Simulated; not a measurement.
## Charge state 0 of Nb_Be in BeH2 (Ibam)

Aim: the structure, spin and electronic states of Nb_Be in BeH2 (Ibam) with charge 0. The model is a cell of 72 host atoms with 1 Be taken out and 1 Nb put in.

Program: an electronic-structure code. Level of theory: plane-wave PAW DFT, PBEsol; relaxation and single points of a defect supercell. Results are calculated unless marked as measured.

## 1. Set-up

The cell holds 72 atoms: 23 Be, 1 Nb and 48 H. Cell: a = 11.555 Å, b = 8.530 Å, c = 9.625 Å, α = 78.8°, β = 46.4°, γ = 54.8°. It derives from BeH2 (space group Ibam). Nearest the centre at fractional (0.125, 0.625, 0.875): Nb5 at 0.00 Å, H28 at 1.44 Å, H33 at 1.44 Å, H65 at 1.44 Å, H37 at 1.44 Å, Be13 at 2.44 Å, Be10 at 2.44 Å, Be20 at 2.44 Å.

Known beforehand: the electronic dielectric constant, (3.63, 3.74, 3.59), and the static one, (4.37, 5.16, 5.26), from a response run on this crystal (DFPT, PBEsol) at that run's own cell.

The cell's shortest repeat is 8.0 Å.

The total moment is held at 1 μB.

## 2. Relaxation, PBEsol

Each atom starts 0.05 Å or so off its site in a random direction: a symmetric start keeps its symmetry, and would miss off-centre moves and Jahn–Teller distortions. Forces are taken at one point at (¼, ¼, ¼). The electron count is odd, so at least one spin is unpaired; this run locks the moment at 1 μB.

q0_M1.relax/input.yaml

```yaml
crystal:
  lattice:
    - [0.0, 8.75735955, 7.53777216]
    - [3.99332615, 0.0, 7.53777216]
    - [3.99332615, 8.75735955, 0.0]
  atoms:
    - { symbol: Be, position: [0.125, 0.625, 0.375] }
    - { symbol: Be, position: [0.375, 0.875, 0.625] }
    - { symbol: Be, position: [0.625, 0.125, 0.875] }
    - { symbol: Be, position: [0.875, 0.375, 0.125] }
    - { symbol: Nb, position: [0.125, 0.625, 0.875], spin: 1.0 }
    - { symbol: Be, position: [0.375, 0.875, 0.125] }
    - { symbol: Be, position: [0.625, 0.125, 0.375] }
    - { symbol: Be, position: [0.875, 0.375, 0.625] }
    - { symbol: Be, position: [0.02468412, 0.47531588, 0.64340939] }
    - { symbol: Be, position: [0.27468412, 0.72531588, 0.89340939] }
    - { symbol: Be, position: [0.52468412, 0.97531588, 0.14340939] }
    - { symbol: Be, position: [0.77468412, 0.22531588, 0.39340939] }
    - { symbol: Be, position: [0.14340939, 0.35659061, 0.02468412] }
    - { symbol: Be, position: [0.39340939, 0.60659061, 0.27468412] }
    - { symbol: Be, position: [0.64340939, 0.85659061, 0.52468412] }
    - { symbol: Be, position: [0.89340939, 0.10659061, 0.77468412] }
    - { symbol: Be, position: [0.10659061, 0.89340939, 0.22531588] }
    - { symbol: Be, position: [0.35659061, 0.14340939, 0.47531588] }
    - { symbol: Be, position: [0.60659061, 0.39340939, 0.72531588] }
    - { symbol: Be, position: [0.85659061, 0.64340939, 0.97531588] }
    - { symbol: Be, position: [0.22531588, 0.77468412, 0.60659061] }
    - { symbol: Be, position: [0.47531588, 0.02468412, 0.85659061] }
    - { symbol: Be, position: [0.72531588, 0.27468412, 0.10659061] }
    - { symbol: Be, position: [0.97531588, 0.52468412, 0.35659061] }
    - { symbol: H, position: [0.16190418, 0.99209117, 0.24854513] }
    - { symbol: H, position: [0.41190418, 0.24209117, 0.49854513] }
    - { symbol: H, position: [0.66190418, 0.49209117, 0.74854513] }
    - { symbol: H, position: [0.91190418, 0.74209117, 0.99854513] }
    - { symbol: H, position: [0.00790883, 0.83809582, 0.40254049] }
    - { symbol: H, position: [0.25790883, 0.08809582, 0.65254049] }
    - { symbol: H, position: [0.50790883, 0.33809582, 0.90254049] }
    - { symbol: H, position: [0.75790883, 0.58809582, 0.15254049] }
    - { symbol: H, position: [0.24854513, 0.59745951, 0.66190418] }
    - { symbol: H, position: [0.49854513, 0.84745951, 0.91190418] }
    - { symbol: H, position: [0.74854513, 0.09745951, 0.16190418] }
    - { symbol: H, position: [0.99854513, 0.34745951, 0.41190418] }
    - { symbol: H, position: [0.09745951, 0.74854513, 0.99209117] }
    - { symbol: H, position: [0.34745951, 0.99854513, 0.24209117] }
    - { symbol: H, position: [0.59745951, 0.24854513, 0.49209117] }
    - { symbol: H, position: [0.84745951, 0.49854513, 0.74209117] }
    - { symbol: H, position: [0.21958051, 0.78041949, 0.46069034] }
    - { symbol: H, position: [0.46958051, 0.03041949, 0.71069034] }
    - { symbol: H, position: [0.71958051, 0.28041949, 0.96069034] }
    - { symbol: H, position: [0.96958051, 0.53041949, 0.21069034] }
    - { symbol: H, position: [0.21069034, 0.28930966, 0.46958051] }
    - { symbol: H, position: [0.46069034, 0.53930966, 0.71958051] }
    - { symbol: H, position: [0.71069034, 0.78930966, 0.96958051] }
    - { symbol: H, position: [0.96069034, 0.03930966, 0.21958051] }
    - { symbol: H, position: [0.03041949, 0.46958051, 0.78930966] }
    - { symbol: H, position: [0.28041949, 0.71958051, 0.03930966] }
    - { symbol: H, position: [0.53041949, 0.96958051, 0.28930966] }
    - { symbol: H, position: [0.78041949, 0.21958051, 0.53930966] }
    - { symbol: H, position: [0.03930966, 0.96069034, 0.78041949] }
    - { symbol: H, position: [0.28930966, 0.21069034, 0.03041949] }
    - { symbol: H, position: [0.53930966, 0.46069034, 0.28041949] }
    - { symbol: H, position: [0.78930966, 0.71069034, 0.53041949] }
    - { symbol: H, position: [0.15254049, 0.50145487, 0.25790883] }
    - { symbol: H, position: [0.40254049, 0.75145487, 0.50790883] }
    - { symbol: H, position: [0.65254049, 0.00145487, 0.75790883] }
    - { symbol: H, position: [0.90254049, 0.25145487, 0.00790883] }
    - { symbol: H, position: [0.00145487, 0.65254049, 0.58809582] }
    - { symbol: H, position: [0.25145487, 0.90254049, 0.83809582] }
    - { symbol: H, position: [0.50145487, 0.15254049, 0.08809582] }
    - { symbol: H, position: [0.75145487, 0.40254049, 0.33809582] }
    - { symbol: H, position: [0.24209117, 0.41190418, 0.84745951] }
    - { symbol: H, position: [0.49209117, 0.66190418, 0.09745951] }
    - { symbol: H, position: [0.74209117, 0.91190418, 0.34745951] }
    - { symbol: H, position: [0.99209117, 0.16190418, 0.59745951] }
    - { symbol: H, position: [0.08809582, 0.25790883, 0.00145487] }
    - { symbol: H, position: [0.33809582, 0.50790883, 0.25145487] }
    - { symbol: H, position: [0.58809582, 0.75790883, 0.50145487] }
    - { symbol: H, position: [0.83809582, 0.00790883, 0.75145487] }
  host:
    repeats: [1, 1, 1]
    atoms:
      - { symbol: Be, position: [0.125, 0.625, 0.375] }
      - { symbol: Be, position: [0.375, 0.875, 0.625] }
      # ... 70 more atoms of the perfect host
basis:
  ecutwfc: 420
  xc_grid: 2
hamiltonian:
  xc: pbesol
kpoints:
  mp_grid: { grid: [1, 1, 1], shift: [0.25, 0.25, 0.25] }
magnetization:
  spin_polarized: true
  initial_magnetization: 1
  spin_locking: { lock_magnetization: hard }
scf:
  occupations: { method: fixed }
  max_iter: 100
output:
  forces: true
  charged_corrections:
    epsilon: [3.63, 3.74, 3.59]
    static_epsilon: [4.37, 5.16, 5.26]
    defect_position: [0.125, 0.625, 0.875]
relax:
  f_tol: 0.02
  max_steps: 80
  random_displacement: { amplitude: 0.05, seed: 7744 }
checkpoint:
  write: "../q0_M1.relax.run"
  compress: false
  write_wavefunctions: true
  write_every: 100000
```

Started as:

```console
$ dft run input.yaml --threads 4 --pin off --max-ram 7536MiB --backend cpu --events-out ev --progress --plain --runs-dir out
```

Numbers of over 12 decimals in the logs are rounded to 6 here.

Output:

```text
[... repeated set-up lines and file paths are left out, and long positions are rounded to six places ...]
Engine: dft, aarch64-unknown-linux-gnu
Pseudopotentials: kind: paw
Pseudopotential: Be, paw, valence charge 2, recommended cutoff 420 eV (normal), Be.paw
Pseudopotential: Nb, paw, valence charge 13, recommended cutoff 420 eV (normal), Nb.paw
Pseudopotential: H, paw, valence charge 1, recommended cutoff 420 eV (normal), H.paw
Functional definition: PBEsol
  exchange = pbesol_x
  correlation = pbesol_c
Crystal: 72 atoms, lattice volume = 527.207 Å³
Basis set: ecut = 420 eV, 10305 PW (Γ), exchange–correlation on 160×120×144 points (8 copies of the dense FFT grid, shifted against one another)
Bands: 126, of which v1, the nominal top of the filled ones, is band 54 counted from 1 (53 counted from 0)
Symmetry: 1 space group operations
k-points: 1
Non-local potential: Be, projectors of the file, l = 0: 2, l = 1: 2, l = 2: 1
Non-local potential: Nb, projectors of the file, l = 0: 3, l = 1: 2, l = 2: 2, l = 3: 1
Non-local potential: H, projectors of the file, l = 0: 2, l = 1: 1
PAW form: soft (Blöchl's): semilocal exchange-correlation on the pseudo side does not see the compensation charge
PAW frozen core: Be, regenerated for the run's functional, and the local potential with it (the file was generated under x = pbe(κ = 0.804, μ = 0.219515), c = pbe(β = 0.066725))
PAW frozen core: Nb, regenerated for the run's functional, and the local potential with it (the file was generated under x = pbe(κ = 0.804, μ = 0.219515), c = pbe(β = 0.066725))
PAW one-centre angular grid: Be, 110 points (default); XC on 64 Gauss nodes
PAW one-centre angular grid: Nb, 590 points (default); XC on 64 Gauss nodes
PAW one-centre angular grid: H, 110 points (default); XC on 64 Gauss nodes
Initial density: superposition of atomic densities (chi_scale 0.1, normalization cell, long waves kept (reshape's long-wave potential 0.03 eV rms))
Starting moments: Σ|m| = 1 μB on 1 of 72 sites
Initial wavefunctions: pseudopotential atomic-orbital guess
Functional: x = pbesol(κ = 0.804, μ = 0.123457), c = pbesol(β = 0.046)
SCF iter   1: F=—  HF=-7330.528785 eV  |F-HF|=—  |Δ(HF+E_count)|=         —  Δρ=4.60e-2 (↑4.60e-2 ↓4.54e-2)  dr2=3.63e1  dr2_m=2.11e-1  M=1.000 μB ∫|m|=1.050 μB  β_m=0.30  ethr=3.10e-3  ⟨swp⟩=6.0  Hψ=978  notcnv=0  defer=140
preconditioner: auto → Resta (q_TF=auto, 2.092 Å⁻¹)  ε∞=2.7  [insulator: Δε(μ)=0.767 eV  Ē_g=12.465 eV  n_scr=78 (ndim 8)  ℏωp=16.1 eV  f_vac=0.000  ε∞_Penn≈2.7]
spin=Collinear: Resta preconditioning applied to the charge; magnetization (m = ρ↑ − ρ↓) channel mixes plain (no charge-response kernel on spin).
SCF iter   2: F=—  HF=-7324.061411 eV  |F-HF|=—  |Δ(HF+E_count)|=    6.47e0  Δρ=3.16e-2 (↑3.16e-2 ↓3.16e-2)  dr2=1.81e1  dr2_m=1.11e-1  M=1.000 μB ∫|m|=1.060 μB  β_m=0.65  ethr=3.10e-3  ⟨swp⟩=3.0  Hψ=374  notcnv=0  defer=140
SCF iter   3: F=—  HF=-7317.958407 eV  |F-HF|=—  |Δ(HF+E_count)|=    6.10e0  Δρ=4.80e-3 (↑4.80e-3 ↓3.63e-3)  dr2=7.59e-1  dr2_m=4.19e-3  M=1.000 μB ∫|m|=1.092 μB  β_m=0.56  ethr=3.10e-3  ⟨swp⟩=3.0  Hψ=232  notcnv=0  defer=141
SCF iter   4: F=—  HF=-7317.840622 eV  |F-HF|=—  |Δ(HF+E_count)|=   1.18e-1  Δρ=1.84e-3 (↑1.81e-3 ↓1.84e-3)  dr2=4.84e-2  dr2_m=2.52e-4  M=1.000 μB ∫|m|=1.087 μB  β_m=0.78  ethr=7.09e-4  ⟨swp⟩=3.0  Hψ=379  notcnv=0  defer=141
SCF iter   5: F=—  HF=-7317.868960 eV  |F-HF|=—  |Δ(HF+E_count)|=   2.83e-2  Δρ=3.62e-4 (↑3.62e-4 ↓3.38e-4)  dr2=3.70e-3  dr2_m=7.95e-6  M=1.000 μB ∫|m|=1.088 μB  β_m=0.85  ethr=4.53e-5  ⟨swp⟩=2.5  Hψ=203  notcnv=0  defer=141
SCF iter   6: F=—  HF=-7317.870938 eV  |F-HF|=—  |Δ(HF+E_count)|=   1.98e-3  Δρ=9.67e-5 (↑9.67e-5 ↓9.64e-5)  dr2=4.32e-4  dr2_m=1.18e-6  M=1.000 μB ∫|m|=1.088 μB  β_m=0.81  ethr=3.46e-6  ⟨swp⟩=2.0  Hψ=355  notcnv=0  defer=141
SCF iter   7: F=—  HF=-7317.871023 eV  |F-HF|=—  |Δ(HF+E_count)|=   8.45e-5  Δρ=3.74e-5 (↑3.74e-5 ↓3.62e-5)  dr2=5.78e-5  dr2_m=2.77e-7  M=1.000 μB ∫|m|=1.088 μB  β_m=0.79  ethr=4.03e-7  ⟨swp⟩=2.0  Hψ=222  notcnv=0  defer=141
SCF iter   8: F=-7317.871043 eV  HF=-7317.871042 eV  |F-HF|=1.61e-6  |Δ(HF+E_count)|=   1.88e-5  Δρ=1.03e-5 (↑9.61e-6 ↓1.03e-5)  dr2=2.85e-6  dr2_m=4.20e-8  M=1.000 μB ∫|m|=1.088 μB  ethr=9.35e-9  ⟨swp⟩=4.0  Hψ=527  notcnv=0
SCF 1 converged in 8 iterations: F = -7317.871043 eV  dr2 = 2.85e-6
  greatest PAW one-centre occupation: 0.998 electrons in one spin orbital (limit 2), on the Nb atom at site 4 (counted from 0), in its partial waves of l = 0
relax step   1: F+E_penalty+E_count = -7317.87104333 eV  Δ(F+E_penalty+E_count) = +0.000e0 eV  max|allowed force component| = 7.025e0 eV/Å  Δτ_max = 0.0000 Å  (8 SCF iters, dr2 threshold 1.00e-5 eV, accepted)
[... the SCF cycles and remarks between the steps are left out from here to the last step ...]
relax step   2: F+E_penalty+E_count = -7322.45231361 eV  Δ(F+E_penalty+E_count) = -4.581e0 eV  max|allowed force component| = 2.488e0 eV/Å  Δτ_max = 0.1928 Å  (6 SCF iters, dr2 threshold 1.00e-4 eV, accepted)
relax step   3: F+E_penalty+E_count = -7324.23229305 eV  Δ(F+E_penalty+E_count) = -1.780e0 eV  max|allowed force component| = 3.350e-1 eV/Å  Δτ_max = 0.1914 Å  (7 SCF iters, dr2 threshold 1.00e-4 eV, accepted)
relax step   4: F+E_penalty+E_count = -7324.42630544 eV  Δ(F+E_penalty+E_count) = -1.940e-1 eV  max|allowed force component| = 1.020e-1 eV/Å  Δτ_max = 0.1947 Å  (7 SCF iters, dr2 threshold 7.01e-6 eV, accepted)
relax step   5: F+E_penalty+E_count = -7324.39975984 eV  Δ(F+E_penalty+E_count) = +2.655e-2 eV  max|allowed force component| = 1.834e-1 eV/Å  Δτ_max = 0.2000 Å  (8 SCF iters, dr2 threshold 6.51e-7 eV, rejected (line search))
relax step   6: F+E_penalty+E_count = -7324.45539468 eV  Δ(F+E_penalty+E_count) = -2.909e-2 eV  max|allowed force component| = 2.375e-2 eV/Å  Δτ_max = 0.0949 Å  (8 SCF iters, accepted)
SCF iter   1: F=—  HF=-7324.457162 eV  |F-HF|=—  |Δ(HF+E_count)|=         —  Δρ=5.35e-4 (↑5.35e-4 ↓5.23e-4)  dr2=3.90e-3  dr2_m=1.02e-4  M=1.000 μB ∫|m|=1.127 μB  β_m=0.30  ethr=3.58e-5  ⟨swp⟩=5.0  Hψ=450  notcnv=0  defer=141
SCF iter   2: F=—  HF=-7324.456668 eV  |F-HF|=—  |Δ(HF+E_count)|=   4.95e-4  Δρ=3.78e-4 (↑3.78e-4 ↓3.70e-4)  dr2=1.79e-3  dr2_m=5.50e-5  M=1.000 μB ∫|m|=1.127 μB  β_m=0.62  ethr=3.64e-6  ⟨swp⟩=1.0  Hψ=268  notcnv=0  defer=140
SCF iter   3: F=—  HF=-7324.456309 eV  |F-HF|=—  |Δ(HF+E_count)|=   3.59e-4  Δρ=7.45e-5 (↑7.45e-5 ↓6.50e-5)  dr2=1.99e-4  dr2_m=1.83e-6  M=1.000 μB ∫|m|=1.127 μB  β_m=0.53  ethr=1.67e-6  ⟨swp⟩=2.0  Hψ=225  notcnv=0  defer=137
SCF iter   4: F=—  HF=-7324.456275 eV  |F-HF|=—  |Δ(HF+E_count)|=   3.36e-5  Δρ=1.57e-5 (↑1.57e-5 ↓1.55e-5)  dr2=5.16e-6  dr2_m=2.81e-7  M=1.000 μB ∫|m|=1.128 μB  β_m=0.69  ethr=1.86e-7  ⟨swp⟩=2.0  Hψ=220  notcnv=0  defer=135
SCF iter   5: F=—  HF=-7324.456276 eV  |F-HF|=—  |Δ(HF+E_count)|=   9.72e-7  Δρ=3.49e-6 (↑3.49e-6 ↓3.10e-6)  dr2=2.59e-7  dr2_m=8.88e-9  M=1.000 μB ∫|m|=1.128 μB  β_m=0.73  ethr=4.82e-9  ⟨swp⟩=2.0  Hψ=223  notcnv=0  defer=135
iter 6 did not close the SCF: its close was put off for a magnetic moment that had not settled (scf_convergence_deferred on its scf_iter line)
SCF iter   6: F=-7324.456276 eV  HF=-7324.456276 eV  |F-HF|=1.30e-8  |Δ(HF+E_count)|=   5.36e-8  Δρ=1.03e-6 (↑1.03e-6 ↓1.02e-6)  dr2=2.23e-8  dr2_m=8.94e-10  M=1.000 μB ∫|m|=1.128 μB  β_m=0.83  ethr=9.35e-11  ⟨swp⟩=4.0  Hψ=477  notcnv=0
SCF iter   7: F=-7324.456276 eV  HF=-7324.456276 eV  |F-HF|=7.95e-10  |Δ(HF+E_count)|=   1.62e-8  Δρ=2.60e-7 (↑2.54e-7 ↓2.60e-7)  dr2=1.54e-9  dr2_m=7.16e-11  M=1.000 μB ∫|m|=1.128 μB  ethr=2.08e-11  ⟨swp⟩=2.0  Hψ=483  notcnv=0
SCF 7 converged in 7 iterations: F = -7324.456276 eV  dr2 = 1.54e-9
relax step   7: F+E_penalty+E_count = -7324.45627640 eV  Δ(F+E_penalty+E_count) = -8.817e-4 eV  max|allowed force component| = 1.104e-2 eV/Å  Δτ_max = 0.0210 Å  (7 SCF iters, accepted)
NSCF: frozen V_eff on 1 k-points
the band table was solved once a step of the walk had ended and its energy, with any forces and stress, was formed, with the checks that follow a solve (1729 applications of the Hamiltonian). They found nothing against the state; [...]
SCF converged after 7 iterations
Stability checked in part: among states of this total moment the steps that led to this state did not find it unstable. No probe was made; neither looks for a lower state of another moment (fixed_total_moment; see scf.lower_state_search)
Magnetization: 1.0000 μB (54.0000 up, 53.0000 down)
Absolute magnetization: 1.1286 μB (∫|ρ↑−ρ↓|, with the PAW one-centre terms)
Spin contamination: 0.0044 ħ² per cell (⟨S²⟩ above its minimum at these occupations)
Per-site moments (μB) at R_I (Å): [(-1.0369266288827157e-5, 0.589147), (0.000340763, 0.587331), (2.632514525670588e-5, 0.589715), [... 69 left out ...]
Free energy (F): -7324.456276 eV
Harris-Foulkes:  -7324.456276 eV  (|F-HF|=7.95e-10)
Internal energy: -7324.456276 eV  (E = F + TS)
E sigma→0 (E₀):  -7324.456276 eV
Fermi energy:    2.512474 (↑ 2.492935, ↓ 2.512474) eV
--- Per-component energies (eV) ---
  E_band       = -543.266301
  E_kinetic    = 1510.663651
  E_local      = -2728.679887  (includes V_loc(G=0)·N_el)
  E_nonlocal   = 302.819489
  E_hartree    = 885.733223
  E_xc         = -1037.715851
  E_vxc        = -1227.573402  (∫ρ·V_xc dr)
  E_paw        = -4359.142670  (= ΣΔE_a)
  E_vpaw       = -171.901680  (= ΣTr[D̂ρ^β])
  E_aug_tail   = -0.060851  (compensation charges beyond the density's cutoff)
  E_ewald      = -1898.481312
  E_core_change = 0.407930  (= ΣΔE_core)
  E_smearing   = -0.000000  (= −TS)
  E_closure    = 0.000000  (closes the sum)
  Σ components = -7324.456276   (vs F -7324.456276, Δ=0.00e0)
--- Forces (eV/Å), atoms counted from 1 ---
  atom   1  Be    -0.00073833     0.00134470     0.00033492
  atom   2  Be    -0.00115280    -0.00085106     0.00296355
  [... 2 atoms left out ...]
  atom   5  Nb     0.00855813    -0.00727200    -0.01103994
  [... 4 atoms left out ...]
  atom  10  Be    -0.00501927     0.00600202    -0.00076343
  [... 2 atoms left out ...]
  atom  13  Be     0.00204359     0.00674836     0.00104586
  [... 6 atoms left out ...]
  atom  20  Be     0.00198367    -0.00662492    -0.00124972
  atom  21  Be     0.00022062    -0.00930319     0.00323832
  [... 6 atoms left out ...]
  atom  28  H      0.00220868     0.00347701    -0.00136483
  [... 4 atoms left out ...]
  atom  33  H      0.00917951    -0.00371168    -0.00406999
  [... 3 atoms left out ...]
  atom  37  H      0.00055211    -0.00543220    -0.00201053
  [... 6 atoms left out ...]
  atom  44  H      0.00396068     0.00563571     0.00553457
  [... 20 atoms left out ...]
  atom  65  H      0.00771697    -0.00136255     0.00649748
  [... 7 atoms left out ...]
  max |Σ_I F_I| component: 8.92e-6 eV/Å
--- Band table (eV) ---
  k-point 0 ↑: bands = ["-52.1025", "-28.5585", "-28.3672", "-28.0494", [... 118 left out ...] "12.8352", "12.9386", "12.9487", "13.1192"]
  k-point 0 ↓: bands = ["-51.6872", "-27.8750", "-27.8571", "-27.8237", [... 118 left out ...] "12.8780", "12.9660", "12.9901", "13.1478"]
--- Relaxed structure (7 steps of the walk, 6 accepted, 0 SCFs on fresh bases) ---
  F+E_penalty+E_count = -7324.45627640 eV   max|allowed force component| = 1.104e-2 eV/Å
  atoms:
    - { symbol: Be, position: [0.125850, 0.628167, 0.373200] }
    - { symbol: Be, position: [0.383936, 0.878391, 0.614940] }
    [... 2 atoms left out ...]
    - { symbol: Nb, position: [0.122659, 0.627201, 0.874189] }
    [... 4 atoms left out ...]
    - { symbol: Be, position: [0.268301, 0.747943, 0.895645] }
    [... 2 atoms left out ...]
    - { symbol: Be, position: [0.146836, 0.336598, 0.017948] }
    [... 6 atoms left out ...]
    - { symbol: Be, position: [0.831706, 0.654098, 1.003338] }
    - { symbol: Be, position: [0.252878, 0.761097, 0.583741] }
    [... 6 atoms left out ...]
    - { symbol: H, position: [0.847798, 0.793235, 1.041930] }
    [... 4 atoms left out ...]
    - { symbol: H, position: [0.293001, 0.566313, 0.599372] }
    [... 3 atoms left out ...]
    - { symbol: H, position: [0.072114, 0.794816, 1.031748] }
    [... 6 atoms left out ...]
    - { symbol: H, position: [1.005010, 0.539603, 0.167725] }
    [... 20 atoms left out ...]
    - { symbol: H, position: [0.279433, 0.351428, 0.821811] }
    [... 7 atoms left out ...]
```

It took 45 s on 4 threads of Arm Neoverse V1, shared host; peak memory 1.1 GiB; 2.9 min of CPU time.

The steps of the relaxation:

```csv
step,energy less that of the first step (eV),largest force component (eV/Å)
1,0.0000,7.0249
2,-4.5813,2.4880
3,-6.3612,0.3350
4,-6.5553,0.1020
5,-6.5287,0.1834
6,-6.5844,0.0238
7,-6.5852,0.0110
```

Relaxation step 5 was tried and not accepted.

The atoms that moved most (Å, from the sites as typed, ahead of the random displacement):

```csv
atom,dx,dy,dz,length
H28,0.377,-0.181,-0.097,0.429
H33,-0.375,-0.158,0.101,0.419
H49,0.168,0.091,0.359,0.406
H65,-0.344,0.103,-0.174,0.399
H53,-0.159,0.107,-0.350,0.398
H37,0.343,0.126,0.158,0.398
H44,-0.135,-0.065,0.337,0.369
H46,0.126,-0.074,-0.336,0.366
```

The largest force component ends at 0.0110 eV/Å, within the tolerance of 0.02 eV/Å. The energy fell by 6.59 eV, counted from the randomly displaced start.

Neighbours of Nb5 at the end:

```csv
atom,distance (Å)
H33,1.821
H28,1.825
H37,1.828
H65,1.832
H53,2.255
H49,2.259
H44,2.333
H46,2.335
```

(Part 1 of 2 ends here.)

[Logs are printed without paths, hosts, clocks, repeated set-up lines and the standing remarks that a program may print on its own settings, such as how far it seeks lower states.]

[Hosts, paths, dates, database ids (printed as entryN), source tags and the programs' standing remarks are cut or masked in the printed files.]

[A defect's name tells the site on which it was built; relaxed atoms can leave that site.]

[For some hosts the program warned that the k-mesh of the response run may be too coarse for force constants and the static dielectric constant; such warnings are not shown here.]
